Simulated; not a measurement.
## Charge state +2 of Al_N in AlN (P6_3mc)

One charge state (+2) of a antisite in AlN (P6_3mc), run in a cell of 72 host atoms with 1 N taken out and 1 Al put in.

Main program and level: unnamed code; plane-wave PAW DFT, r2SCAN; relaxation and single points of a defect supercell at fixed charge in a uniform background.

### Step 1. The structure

The cell holds 72 atoms: 37 Al and 35 N. Its edges and angles: a = 9.320 Å, b = 9.320 Å, c = 9.956 Å, α = 90.0°, β = 90.0°, γ = 120.0°. It derives from AlN (space group P6_3mc). Nearest the centre at fractional (0.556, 0.444, 0.440): Al35 at 0.00 Å, Al26 at 1.89 Å, Al58 at 1.89 Å, Al34 at 1.89 Å, Al33 at 1.90 Å, N28 at 3.07 Å, N32 at 3.07 Å, N60 at 3.07 Å. The cell carries charge +2.

Structure file:

```xyz
72
Lattice="9.3196 0.0000 0.0000 -4.6598 8.0710 0.0000 0.0000 0.0000 9.9565" Properties=species:S:1:pos:R:3 pbc="T T T"
Al    1.5533    0.8968    2.4852
Al    0.0000    1.7936    4.9743
N     1.5533    0.8968    4.3848
N     0.0000    1.7936    1.8957
Al    1.5533    0.8968    7.4634
Al    0.0000    1.7936    9.9525
N     1.5533    0.8968    9.3631
N     0.0000    1.7936    6.8739
Al    0.0000    3.5871    2.4852
Al   -1.5533    4.4839    4.9743
N     0.0000    3.5871    4.3848
N    -1.5533    4.4839    1.8957
Al    0.0000    3.5871    7.4634
Al   -1.5533    4.4839    9.9525
N     0.0000    3.5871    9.3631
N    -1.5533    4.4839    6.8739
Al   -1.5533    6.2774    2.4852
Al   -3.1065    7.1742    4.9743
N    -1.5533    6.2774    4.3848
N    -3.1065    7.1742    1.8957
Al   -1.5533    6.2774    7.4634
Al   -3.1065    7.1742    9.9525
N    -1.5533    6.2774    9.3631
N    -3.1065    7.1742    6.8739
Al    4.6598    0.8968    2.4852
Al    3.1065    1.7936    4.9743
N     4.6598    0.8968    4.3848
N     3.1065    1.7936    1.8957
Al    4.6598    0.8968    7.4634
Al    3.1065    1.7936    9.9525
N     4.6598    0.8968    9.3631
N     3.1065    1.7936    6.8739
Al    3.1065    3.5871    2.4852
Al    1.5533    4.4839    4.9743
Al    3.1065    3.5871    4.3848
N     1.5533    4.4839    1.8957
Al    3.1065    3.5871    7.4634
Al    1.5533    4.4839    9.9525
N     3.1065    3.5871    9.3631
N     1.5533    4.4839    6.8739
Al    1.5533    6.2774    2.4852
Al    0.0000    7.1742    4.9743
N     1.5533    6.2774    4.3848
N     0.0000    7.1742    1.8957
Al    1.5533    6.2774    7.4634
Al    0.0000    7.1742    9.9525
N     1.5533    6.2774    9.3631
N     0.0000    7.1742    6.8739
Al    7.7663    0.8968    2.4852
Al    6.2130    1.7936    4.9743
N     7.7663    0.8968    4.3848
N     6.2130    1.7936    1.8957
Al    7.7663    0.8968    7.4634
Al    6.2130    1.7936    9.9525
N     7.7663    0.8968    9.3631
N     6.2130    1.7936    6.8739
Al    6.2130    3.5871    2.4852
Al    4.6598    4.4839    4.9743
N     6.2130    3.5871    4.3848
N     4.6598    4.4839    1.8957
Al    6.2130    3.5871    7.4634
Al    4.6598    4.4839    9.9525
N     6.2130    3.5871    9.3631
N     4.6598    4.4839    6.8739
Al    4.6598    6.2774    2.4852
Al    3.1065    7.1742    4.9743
N     4.6598    6.2774    4.3848
N     3.1065    7.1742    1.8957
Al    4.6598    6.2774    7.4634
Al    3.1065    7.1742    9.9525
N     4.6598    6.2774    9.3631
N     3.1065    7.1742    6.8739
```

The host's dielectric constants go in as inputs: (4.49, 4.49, 4.72) for the electrons alone, (8.15, 8.15, 9.65) with the ions, computed on the host (DFPT, PBEsol, on the r2SCAN cell), and a cell off the functional's own equilibrium shifts the ionic part.

The cell's shortest repeat is 9.3 Å.

### Step 2. Relaxation, r2SCAN

Each atom starts 0.05 Å or so off its site in a random direction: a symmetric start keeps its symmetry, and would miss off-centre moves and Jahn–Teller distortions. Forces are taken at one point at (¼, ¼, ¼). The cell holds 2 electrons fewer than the neutral one, with a uniform background that keeps it neutral on the whole.

Input file qp2.relax/input.yaml:

```yaml
crystal:
  lattice:
    - [3.10652185, 3.0e-08, 0.0]
    - [-1.55326095, 2.69032682, 0.0]
    - [0.0, 0.0, 4.97823886]
  atoms:
    - { symbol: Al, position: [0.66666667, 0.33333333, 0.49920333] }
    - { symbol: Al, position: [0.33333333, 0.66666667, 0.99920333] }
    - { symbol: "N", position: [0.66666667, 0.33333333, 0.88079667] }
    - { symbol: "N", position: [0.33333333, 0.66666667, 0.38079667] }
  supercell: [3, 3, 2]
  defects: [{ substitution: { at: 34, symbol: Al } }]
total_charge: 2
basis:
  ecutwfc: 500
  xc_grid: 2
hamiltonian:
  xc: r2scan
  pseudopotentials: { kind: paw, paw: { folder: soft_1 } }
kpoints:
  mp_grid: { grid: [1, 1, 1], shift: [0.25, 0.25, 0.25] }
scf:
  occupations: { method: fixed }
  max_iter: 80
output:
  forces: true
  charged_corrections: { epsilon: [4.49, 4.49, 4.72], static_epsilon: [8.15, 8.15, 9.65] }
relax:
  f_tol: 0.02
  max_steps: 80
  random_displacement: { amplitude: 0.05, seed: 272 }
checkpoint:
  write: "../qp2.relax.run"
  compress: false
  write_wavefunctions: true
  write_every: 100000
```

Started as:

```
$ dft run input.yaml --threads 4 --pin off --max-ram 7536MiB --backend cpu --events-out ev --progress --plain --runs-dir out
```

Numbers of over 12 decimals in the logs are rounded to 6 here.

Output:

```text
[... repeated set-up lines and file paths are left out, and long positions are rounded to six places ...]
Engine: dft, aarch64-unknown-linux-gnu
Pseudopotentials: kind: paw
Pseudopotential: Al, paw, valence charge 3, recommended cutoff 500 eV (meta_gga), soft_1/Al.paw
Pseudopotential: N, paw, valence charge 5, recommended cutoff 500 eV (meta_gga), soft_1/N.paw
Functional definition: r2SCAN
  parameter k0 = 0.174
  parameter k1 = 0.065
  parameter a1 = 4.9479
  exchange = r2scan_x(k0 = k0, k1 = k1, a1 = a1)
  correlation = r2scan_c
Crystal: 72 atoms, lattice volume = 748.907 Å³
Basis set: ecut = 500 eV, 18913 PW (Γ), exchange–correlation on 144×144×150 points (8 copies of the dense FFT grid, shifted against one another)
Bands: 214, of which v1, the nominal top of the filled ones, is band 142 counted from 1 (141 counted from 0)
Symmetry: 1 space group operations
k-points: 1
Non-local potential: Al, projectors of the file, l = 0: 2, l = 1: 2, l = 2: 1
Non-local potential: N, projectors of the file, l = 0: 2, l = 1: 2, l = 2: 1
PAW form: soft (Blöchl's): semilocal exchange-correlation on the pseudo side does not see the compensation charge
PAW frozen core: Al, regenerated for the run's functional (the file was generated under x = pbe(κ = 0.804, μ = 0.219515), c = pbe(β = 0.066725))
PAW frozen core: N, regenerated for the run's functional (the file was generated under x = pbe(κ = 0.804, μ = 0.219515), c = pbe(β = 0.066725))
PAW one-centre angular grid: Al, 302 points (default); XC on 160 Gauss nodes
PAW one-centre angular grid: N, 302 points (default); XC on 160 Gauss nodes
Initial density: superposition of atomic densities (chi_scale 0.1, normalization cell, long waves kept (reshape's long-wave potential 0.36 eV rms))
Initial wavefunctions: pseudopotential atomic-orbital guess
Functional: x = r2scan, c = r2scan; τ floored in thin density (d = 2e-4 eV/Å³)
SCF iter   1: F=—  HF=-33614.001311 eV  |F-HF|=—  |Δ(HF+E_count)|=         —  Δρ=1.37e-1  dr2=1.72e2  dr2_τ=1.92e1  ethr=3.10e-3  ⟨swp⟩=4.0  Hψ=700  notcnv=0  defer=70
preconditioner: auto → Resta (q_TF=auto, 2.321 Å⁻¹)  ε∞=3.3  [insulator: Δε(μ)=0.214 eV  Ē_g=14.917 eV  n_scr=144 (ndim 8)  ℏωp=22.9 eV  f_vac=0.000  ε∞_Penn≈3.3]
SCF iter   2: F=—  HF=-33571.948293 eV  |F-HF|=—  |Δ(HF+E_count)|=    4.21e1  Δρ=4.97e-2  dr2=2.39e1  dr2_τ=4.37e0  ethr=3.10e-3  ⟨swp⟩=3.0  Hψ=370  notcnv=0  defer=70
SCF iter   3: F=—  HF=-33575.323792 eV  |F-HF|=—  |Δ(HF+E_count)|=    3.38e0  Δρ=2.96e-2  dr2=7.74e0  dr2_τ=2.85e-1  ethr=3.10e-3  ⟨swp⟩=3.0  Hψ=333  notcnv=0  defer=70
SCF iter   4: F=—  HF=-33575.110364 eV  |F-HF|=—  |Δ(HF+E_count)|=   2.13e-1  Δρ=1.73e-2  dr2=2.51e0  dr2_τ=1.02e-1  ethr=2.72e-3  ⟨swp⟩=2.0  Hψ=224  notcnv=0  defer=70
SCF iter   5: F=—  HF=-33575.529043 eV  |F-HF|=—  |Δ(HF+E_count)|=   4.19e-1  Δρ=1.50e-2  dr2=2.54e0  dr2_τ=1.24e-1  ethr=8.84e-4  ⟨swp⟩=4.0  Hψ=332  notcnv=0  defer=70
SCF iter   6: F=—  HF=-33575.207220 eV  |F-HF|=—  |Δ(HF+E_count)|=   3.22e-1  Δρ=6.96e-3  dr2=5.69e-1  dr2_τ=1.00e-2  ethr=8.84e-4  ⟨swp⟩=3.0  Hψ=284  notcnv=0  defer=70
SCF iter   7: F=—  HF=-33575.146334 eV  |F-HF|=—  |Δ(HF+E_count)|=   6.09e-2  Δρ=6.07e-3  dr2=4.34e-1  dr2_τ=6.19e-3  ethr=2.00e-4  ⟨swp⟩=2.0  Hψ=149  notcnv=0  defer=70
SCF iter   8: F=—  HF=-33575.118288 eV  |F-HF|=—  |Δ(HF+E_count)|=   2.80e-2  Δρ=6.43e-3  dr2=5.00e-1  dr2_τ=8.31e-3  ethr=1.53e-4  ⟨swp⟩=2.0  Hψ=255  notcnv=0  defer=70
SCF iter   9: F=—  HF=-33575.103475 eV  |F-HF|=—  |Δ(HF+E_count)|=   1.48e-2  Δρ=6.38e-3  dr2=4.85e-1  dr2_τ=4.27e-3  ethr=1.53e-4  ⟨swp⟩=1.0  Hψ=222  notcnv=0  defer=70
SCF iter  10: F=—  HF=-33575.091465 eV  |F-HF|=—  |Δ(HF+E_count)|=   1.20e-2  Δρ=3.58e-3  dr2=1.54e-1  dr2_τ=3.20e-3  ethr=1.53e-4  ⟨swp⟩=1.0  Hψ=146  notcnv=0  defer=68
SCF iter  11: F=—  HF=-33575.089485 eV  |F-HF|=—  |Δ(HF+E_count)|=   1.98e-3  Δρ=2.72e-3  dr2=8.76e-2  dr2_τ=4.04e-4  ethr=5.42e-5  ⟨swp⟩=2.0  Hψ=147  notcnv=0  defer=70
SCF iter  12: F=—  HF=-33575.096683 eV  |F-HF|=—  |Δ(HF+E_count)|=   7.20e-3  Δρ=8.11e-3  dr2=7.62e-1  dr2_τ=1.09e-2  ethr=3.08e-5  ⟨swp⟩=2.0  Hψ=147  notcnv=0  defer=70  recentre
SCF iter  13: F=—  HF=-33575.088701 eV  |F-HF|=—  |Δ(HF+E_count)|=   7.98e-3  Δρ=2.46e-3  dr2=7.32e-2  dr2_τ=1.24e-3  ethr=3.08e-5  ⟨swp⟩=1.0  Hψ=146  notcnv=0  defer=68
SCF iter  14: F=—  HF=-33575.087645 eV  |F-HF|=—  |Δ(HF+E_count)|=   1.06e-3  Δρ=1.18e-3  dr2=1.67e-2  dr2_τ=5.95e-5  ethr=2.58e-5  ⟨swp⟩=1.0  Hψ=146  notcnv=0  defer=68
SCF iter  15: F=—  HF=-33575.087522 eV  |F-HF|=—  |Δ(HF+E_count)|=   1.23e-4  Δρ=6.16e-4  dr2=4.59e-3  dr2_τ=1.40e-4  ethr=5.87e-6  ⟨swp⟩=1.0  Hψ=146  notcnv=0  defer=68
SCF iter  16: F=—  HF=-33575.087039 eV  |F-HF|=—  |Δ(HF+E_count)|=   4.82e-4  Δρ=3.92e-4  dr2=1.80e-3  dr2_τ=7.42e-5  ethr=1.62e-6  ⟨swp⟩=1.0  Hψ=146  notcnv=0  defer=68
SCF iter  17: F=—  HF=-33575.087050 eV  |F-HF|=—  |Δ(HF+E_count)|=   1.04e-5  Δρ=5.46e-4  dr2=3.55e-3  dr2_τ=2.02e-5  ethr=6.35e-7  ⟨swp⟩=1.0  Hψ=146  notcnv=0  defer=68
SCF iter  18: F=—  HF=-33575.087024 eV  |F-HF|=—  |Δ(HF+E_count)|=   2.59e-5  Δρ=1.47e-4  dr2=2.45e-4  dr2_τ=5.31e-6  ethr=6.35e-7  ⟨swp⟩=1.0  Hψ=146  notcnv=0  defer=68
SCF iter  19: F=—  HF=-33575.087022 eV  |F-HF|=—  |Δ(HF+E_count)|=   1.23e-6  Δρ=6.66e-5  dr2=5.21e-5  dr2_τ=8.89e-7  ethr=8.64e-8  ⟨swp⟩=1.0  Hψ=146  notcnv=0  defer=68
SCF iter  20: F=-33575.087021 eV  HF=-33575.087022 eV  |F-HF|=1.24e-6  |Δ(HF+E_count)|=   3.17e-7  Δρ=1.39e-5  dr2=2.10e-6  dr2_τ=1.19e-7  ethr=3.52e-9  ⟨swp⟩=2.0  Hψ=471  notcnv=0
SCF 1 converged in 20 iterations: F = -33575.087021 eV  dr2 = 2.10e-6
  greatest PAW one-centre occupation: 0.806 electrons in one spin orbital (limit 2), on the N atom at site 39 (counted from 0), in its partial waves of l = 0
relax step   1: F+E_penalty+E_count = -33575.08702087 eV  Δ(F+E_penalty+E_count) = +0.000e0 eV  max|allowed force component| = 1.535e1 eV/Å  Δτ_max = 0.0000 Å  (20 SCF iters, dr2 threshold 1.00e-5 eV, accepted)
[... the SCF cycles and remarks between the steps are left out from here to the last step ...]
relax step   2: F+E_penalty+E_count = -33583.25702748 eV  Δ(F+E_penalty+E_count) = -8.170e0 eV  max|allowed force component| = 7.387e0 eV/Å  Δτ_max = 0.1949 Å  (9 SCF iters, dr2 threshold 1.00e-4 eV, accepted)
relax step   3: F+E_penalty+E_count = -33587.38883409 eV  Δ(F+E_penalty+E_count) = -4.132e0 eV  max|allowed force component| = 2.609e0 eV/Å  Δτ_max = 0.1950 Å  (7 SCF iters, dr2 threshold 1.00e-4 eV, accepted)
[...]
relax step  14: F+E_penalty+E_count = -33589.63161052 eV  Δ(F+E_penalty+E_count) = -3.005e-2 eV  max|allowed force component| = 1.476e-1 eV/Å  Δτ_max = 0.1441 Å  (7 SCF iters, dr2 threshold 2.73e-6 eV, accepted)
relax step  15: F+E_penalty+E_count = -33589.66859906 eV  Δ(F+E_penalty+E_count) = -3.699e-2 eV  max|allowed force component| = 2.775e-1 eV/Å  Δτ_max = 0.1963 Å  (6 SCF iters, dr2 threshold 2.18e-5 eV, accepted)
relax step  16: F+E_penalty+E_count = -33589.68559420 eV  Δ(F+E_penalty+E_count) = -1.700e-2 eV  max|allowed force component| = 2.676e-1 eV/Å  Δτ_max = 0.1672 Å  (5 SCF iters, dr2 threshold 7.70e-5 eV, accepted)
relax step  17: F+E_penalty+E_count = -33589.70623263 eV  Δ(F+E_penalty+E_count) = -2.064e-2 eV  max|allowed force component| = 2.621e-1 eV/Å  Δτ_max = 0.0681 Å  (5 SCF iters, dr2 threshold 6.66e-5 eV, accepted)
relax step  18: F+E_penalty+E_count = -33589.70688438 eV  Δ(F+E_penalty+E_count) = -6.518e-4 eV  max|allowed force component| = 1.571e-1 eV/Å  Δτ_max = 0.0279 Å  (4 SCF iters, dr2 threshold 6.39e-5 eV, accepted)
relax step  19: F+E_penalty+E_count = -33589.70474130 eV  Δ(F+E_penalty+E_count) = +2.143e-3 eV  max|allowed force component| = 1.783e-1 eV/Å  Δτ_max = 0.0298 Å  (5 SCF iters, dr2 threshold 8.86e-6 eV, rejected (line search))
relax step  20: F+E_penalty+E_count = -33589.71360490 eV  Δ(F+E_penalty+E_count) = -6.721e-3 eV  max|allowed force component| = 3.421e-2 eV/Å  Δτ_max = 0.0145 Å  (7 SCF iters, accepted)
relax step  21: F+E_penalty+E_count = -33589.71438140 eV  Δ(F+E_penalty+E_count) = -7.765e-4 eV  max|allowed force component| = 3.339e-2 eV/Å  Δτ_max = 0.0166 Å  (6 SCF iters, accepted)
SCF iter   1: F=—  HF=-33589.715193 eV  |F-HF|=—  |Δ(HF+E_count)|=         —  Δρ=1.39e-4  dr2=1.83e-4  dr2_τ=5.43e-4  ethr=3.85e-7  ⟨swp⟩=4.0  Hψ=416  notcnv=0  defer=70
SCF iter   2: F=—  HF=-33589.715147 eV  |F-HF|=—  |Δ(HF+E_count)|=   4.61e-5  Δρ=7.54e-5  dr2=4.77e-5  dr2_τ=1.16e-6  ethr=6.45e-8  ⟨swp⟩=3.0  Hψ=354  notcnv=0  defer=68
SCF iter   3: F=—  HF=-33589.714641 eV  |F-HF|=—  |Δ(HF+E_count)|=   5.06e-4  Δρ=2.62e-5  dr2=4.47e-6  dr2_τ=9.72e-7  ethr=1.68e-8  ⟨swp⟩=2.0  Hψ=275  notcnv=0  defer=68
SCF iter   4: F=—  HF=-33589.714641 eV  |F-HF|=—  |Δ(HF+E_count)|=   3.07e-7  Δρ=7.19e-6  dr2=2.51e-7  dr2_τ=1.82e-8  ethr=1.57e-9  ⟨swp⟩=2.0  Hψ=287  notcnv=0  defer=68
SCF iter   5: F=-33589.714641 eV  HF=-33589.714641 eV  |F-HF|=1.04e-8  |Δ(HF+E_count)|=   1.34e-7  Δρ=1.93e-6  dr2=2.86e-8  dr2_τ=3.98e-9  ethr=3.52e-11  ⟨swp⟩=4.0  Hψ=504  notcnv=0
SCF 22 converged in 5 iterations: F = -33589.714641 eV  dr2 = 2.86e-8
relax step  22: F+E_penalty+E_count = -33589.71464088 eV  Δ(F+E_penalty+E_count) = -2.595e-4 eV  max|allowed force component| = 1.000e-2 eV/Å  Δτ_max = 0.0025 Å  (5 SCF iters, accepted)
NSCF: frozen V_eff on 1 k-points
the band table was solved once a step of the walk had ended and its energy, with any forces and stress, was formed, with the checks that follow a solve (1177 applications of the Hamiltonian). They found nothing against the state; [...]
iter 1 solved again at ethr=1.01e-11 eV; its pass at ethr=3.10e-3 eV (dr2=2.86e-8 eV) is discarded
SCF iter   1: F=—  HF=-33589.714641 eV  |F-HF|=—  |Δ(HF+E_count)|=         —  Δρ=1.92e-6  dr2=2.86e-8  dr2_τ=3.96e-9  ethr=1.01e-11  ⟨swp⟩=1.0  Hψ=598  notcnv=0
SCF iter   2: F=-33589.714641 eV  HF=-33589.714641 eV  |F-HF|=2.02e-9  |Δ(HF+E_count)|=   1.96e-9  Δρ=7.86e-7  dr2=4.76e-9  dr2_τ=6.18e-10  ethr=1.01e-11  ⟨swp⟩=3.0  Hψ=500  notcnv=0
SCF 23 converged in 2 iterations: F = -33589.714641 eV  dr2 = 4.76e-9
NSCF: frozen V_eff on 1 k-points
the band table was solved once a step of the walk had ended and its energy, with any forces and stress, was formed, with the checks that follow a solve (764 applications of the Hamiltonian). They found nothing against the state; [...]
SCF converged after 2 iterations
Free energy (F): -33589.714641 eV
Harris-Foulkes:  -33589.714641 eV  (|F-HF|=2.02e-9)
Internal energy: -33589.714641 eV  (E = F + TS)
E sigma→0 (E₀):  -33589.714641 eV
Fermi energy:    9.612371 eV
--- Per-component energies (eV) ---
  E_band       = 433.763166
  E_kinetic    = 5556.227830
  E_local      = -7559.070093  (includes V_loc(G=0)·N_el)
  E_nonlocal   = 1546.245102
  E_hartree    = 2852.993756
  E_xc         = -3427.177915
  E_vxc        = -4170.071960  (∫ρ·V_xc dr)
  E_paw        = -22123.873327  (= ΣΔE_a)
  E_vpaw       = -867.272164  (= ΣTr[D̂ρ^β])
  E_aug_tail   = 0.000275  (compensation charges beyond the density's cutoff)
  E_vtau       = 221.716594  (kinetic-family band-sum trace: ∫τ·v_τ [+ j·A + Jᵃ·Aᵃ] dr)
  E_ewald      = -10431.801502
  E_core_change = -3.258768  (= ΣΔE_core)
  E_smearing   = -0.000000  (= −TS)
  E_closure    = -0.000000  (closes the sum)
  E_deformation_potential = 34.855439  (in the stress; not in F)
  Σ components = -33589.714641   (vs F -33589.714641, Δ=0.00e0)
--- Forces (eV/Å), atoms counted from 1 ---
  atom   1  Al    -0.00105366     0.00137614    -0.00049841
  atom   2  Al    -0.00087926    -0.00040559     0.00147754
  [... 23 atoms left out ...]
  atom  26  Al    -0.00415720     0.00996376     0.00149516
  [... 1 atom left out ...]
  atom  28  N     -0.00275908    -0.00531283     0.00011651
  [... 3 atoms left out ...]
  atom  32  N      0.00254528    -0.00126818     0.00231909
  atom  33  Al     0.00108080    -0.00006638     0.00803048
  atom  34  Al     0.00391134    -0.00241149     0.00055485
  atom  35  Al     0.00248818    -0.00426124     0.00520757
  [... 4 atoms left out ...]
  atom  40  N     -0.00160001     0.00071118     0.00242855
  [... 17 atoms left out ...]
  atom  58  Al     0.00039572    -0.00293089     0.00365786
  [... 1 atom left out ...]
  atom  60  N      0.00349001     0.00274140    -0.00650271
  [... 3 atoms left out ...]
  atom  64  N     -0.00020583    -0.00010608    -0.00041257
  [... 8 atoms left out ...]
  max |Σ_I F_I| component: 1.05e-2 eV/Å
--- Charged-cell corrections in eV (Makov–Payne, q = +2.000 e, ε = [8.150, 8.150, 9.650]) ---
  F (periodic)     = -33589.714641  (uncorrected; the corrections below are reported, never added to it)
  E_corr1          = +1.051110  (monopole, q²α_M/2ε̄L, of the cell on which ε is isotropic)
  F Makov-Payne    = -33588.663531  (F + E_corr1; no measured alignment; for a localised charge, not one spread in a band: unchecked)
  no potential alignment in this run, which stands beside a crystal: run the host's input off dft write-host-input, and read the two finished runs by dft place-levels (neither reads a slab, a wire or a sheet, whose cell leaves a vacuum)
--- Band table (eV) ---
  k-point 0: bands = ["-8.8864", "-8.5255", "-8.3752", "-8.2629", [... 206 left out ...] "17.8550", "17.9111", "17.9826", "18.0436"]
--- Relaxed structure (22 steps of the walk, 20 accepted, 0 SCFs on fresh bases) ---
  F+E_penalty+E_count = -33589.71464088 eV   max|allowed force component| = 1.000e-2 eV/Å
  atoms:
    - { symbol: Al, position: [0.218247, 0.112722, 0.255575] }
    - { symbol: Al, position: [0.102002, 0.218764, 0.501965] }
    [... 23 atoms left out ...]
    - { symbol: Al, position: [0.389191, 0.178930, 0.541110] }
    [... 1 atom left out ...]
    - { symbol: N, position: [0.453548, 0.239545, 0.202510] }
    [... 3 atoms left out ...]
    - { symbol: N, position: [0.435467, 0.214374, 0.719469] }
    - { symbol: Al, position: [0.575831, 0.471685, 0.159418] }
    - { symbol: Al, position: [0.437872, 0.542488, 0.506079] }
    - { symbol: Al, position: [0.549047, 0.355637, 0.380267] }
    [... 4 atoms left out ...]
    - { symbol: N, position: [0.445124, 0.553940, 0.696530] }
    [... 17 atoms left out ...]
    - { symbol: Al, position: [0.795051, 0.565436, 0.498902] }
    [... 1 atom left out ...]
    - { symbol: N, position: [0.801409, 0.571134, 0.172508] }
    [... 3 atoms left out ...]
    - { symbol: N, position: [0.775606, 0.554168, 0.691549] }
    [... 8 atoms left out ...]
```

It took 4.2 min on 4 threads of Arm Neoverse V1, shared host; peak memory 1.6 GiB.

The steps of the relaxation:

```
step  energy less that of the first step (eV)  largest force component (eV/Å)
   1                                   0.0000                         15.3486
   2                                  -8.1700                          7.3874
   3                                 -12.3018                          2.6089
   4                                 -13.1041                          1.2539
   5                                 -13.5158                          0.8882
   6                                 -13.9222                          0.5538
   7                                 -14.1595                          0.8877
   8                                 -14.3442                          0.9205
   9                                 -14.3640                          0.5824
  10                                 -14.4583                          0.2100
  11                                 -14.4314                          0.5194
  12                                 -14.4937                          0.0858
  13                                 -14.5145                          0.1278
  14                                 -14.5446                          0.1476
  15                                 -14.5816                          0.2775
  16                                 -14.5986                          0.2676
  17                                 -14.6192                          0.2621
  18                                 -14.6199                          0.1571
  19                                 -14.6177                          0.1783
  20                                 -14.6266                          0.0342
  21                                 -14.6274                          0.0334
  22                                 -14.6276                          0.0100
```

Relaxation steps 11, 19 were tried and not accepted.

The atoms that moved most (Å, from the sites as typed, ahead of the random displacement, the mean shift of all atoms taken out):

| atom | dx | dy | dz | length |
| --- | --- | --- | --- | --- |
| Al35 | 0.357 | -0.719 | -0.603 | 1.004 |
| Al33 | 0.065 | 0.217 | -0.902 | 0.930 |
| Al26 | -0.310 | -0.352 | 0.409 | 0.622 |
| N32 | -0.044 | -0.066 | 0.286 | 0.296 |
| N60 | 0.151 | 0.123 | -0.182 | 0.267 |
| Al62 | 0.163 | 0.110 | -0.148 | 0.246 |
| N27 | -0.156 | 0.159 | 0.024 | 0.224 |
| N3 | -0.152 | -0.145 | 0.033 | 0.212 |

The largest force component ends at 0.0100 eV/Å, within the tolerance of 0.02 eV/Å. The energy fell by 14.63 eV, counted from the randomly displaced start.

Neighbours of Al35 at the end:

```
atom  distance (Å)
 N28         2.033
 N27         2.181
Al26         2.246
Al33         2.408
Al58         2.448
Al25         2.672
Al34         2.735
 N59         2.991
 N60         3.020
  N3         3.022
 Al1         3.032
```

(Part 1 of 2 ends here.)

[Logs are printed without paths, hosts, clocks, repeated set-up lines and the standing remarks that a program may print on its own settings, such as how far it seeks lower states.]

[Hosts, paths, dates, database ids (printed as entryN), source tags and the programs' standing remarks are cut or masked in the printed files.]

[A defect's name tells the site on which it was built; relaxed atoms can leave that site.]

[For some hosts the program warned that the k-mesh of the response run may be too coarse for force constants and the static dielectric constant; such warnings are not shown here.]
